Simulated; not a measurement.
## BN (F-43m): pressure against volume, fitted and tested on a withheld row

System: BN (F-43m), 1 B and 1 N in the cell. From the study “BN (F-43m): zone-centre modes under pressure”.

Method: DFT LDA, scalar-relativistic, plane waves, PAW; PAW set soft_1. Settings shared by all rows: cutoff 420 eV. The PAW files were made for PBE; the program adapts parts of them to the functional of the run, but their partial waves stay those of PBE, an approximation that was not tested in this session. Only the zone centre was solved, so an instability at another wavevector cannot show here.

Each row is one cell with its response, relaxed at fixed volume as far as symmetry leaves anything free; energies are extrapolated to zero smearing, and E0 is that at rest; shape and atoms are relaxed in each cell where symmetry leaves them free.

Results; the value marked ? is withheld:

```
volume (Å³/atom)  pressure (GPa)
          5.1612               ?
          5.2759           38.94
          5.3905           27.79
          5.5052           17.64
          5.6199            8.41
          5.6773            4.10
          5.7346           -0.01
          5.8493           -7.67
           5.964          -14.67
          6.0787          -21.03
```

Choose a law, fit it, and give the withheld pressure (volume = 5.1612 Å³/atom).

**Law.** The bulk modulus is B = −dP/d ln V, and it changes with volume, so the pressure is fitted as a parabola in u = ln(V/5.6773). In symbols, P = c0 + c1 u + c2 u², with pressure in GPa.

**Fit.** Least squares on 9 rows gives c0 = 4.0924, c1 = -418.782 and c2 = 758.736.

| volume (Å³/atom) | u | computed | fit | computed − fit |
| --- | --- | --- | --- | --- |
| 5.2759 | -0.073326 | 38.94 | 38.880 | 0.060 |
| 5.3905 | -0.051838 | 27.79 | 27.840 | -0.050 |
| 5.5052 | -0.030783 | 17.64 | 17.703 | -0.063 |
| 5.6199 | -0.010162 | 8.41 | 8.426 | -0.016 |
| 5.6773 | 0 | 4.10 | 4.092 | 0.008 |
| 5.7346 | 0.010042 | -0.01 | -0.037 | 0.027 |
| 5.8493 | 0.029846 | -7.67 | -7.731 | 0.061 |
| 5.964 | 0.049266 | -14.67 | -14.698 | 0.028 |
| 6.0787 | 0.068315 | -21.03 | -20.976 | -0.054 |

At V = 5.6773, where u = 0, the slope gives B = −dP/d ln V = 419 GPa. The fit crosses zero pressure at u = 0.00995, V = 5.734 Å³/atom.

**Prediction.** At volume = 5.1612 Å³/atom, u = -0.095307, so the law predicts 50.897 GPa. The computed value is 51.20 GPa, 0.303 above the prediction (0.6 % of it). The row lies beyond the fitted rows, so this is an extrapolation. The miss is 6.7 times the rms residual of the fit, 0.045.

Measured cost of this study's runs, whether or not they are used above (LDA, BN, 2 atoms, cutoff 420 eV), all on 4 threads of Arm Neoverse V2, shared host:

| run | k-mesh | runs | wall time |
| --- | --- | --- | --- |
| cell relaxation | 10×10×10 | 1 | 1 s |
| cell relaxation | 12×12×12 | 2 | 0.74 to 0.92 s each |
| DFPT phonons and Raman tensors | 12×12×12 | 1 | 18 s |
| SCF | 12×12×12 | 9 | 0.33 to 0.4 s each |
| DFPT phonons | 12×12×12 | 9 | 2.9 to 3.4 s each |

[Logs are printed without paths, hosts, clocks, repeated set-up lines and the standing remarks that a program may print on its own settings, such as how far it seeks lower states.]

[Hosts, paths, dates, database ids (printed as entryN), source tags and the programs' standing remarks are cut or masked in the printed files.]
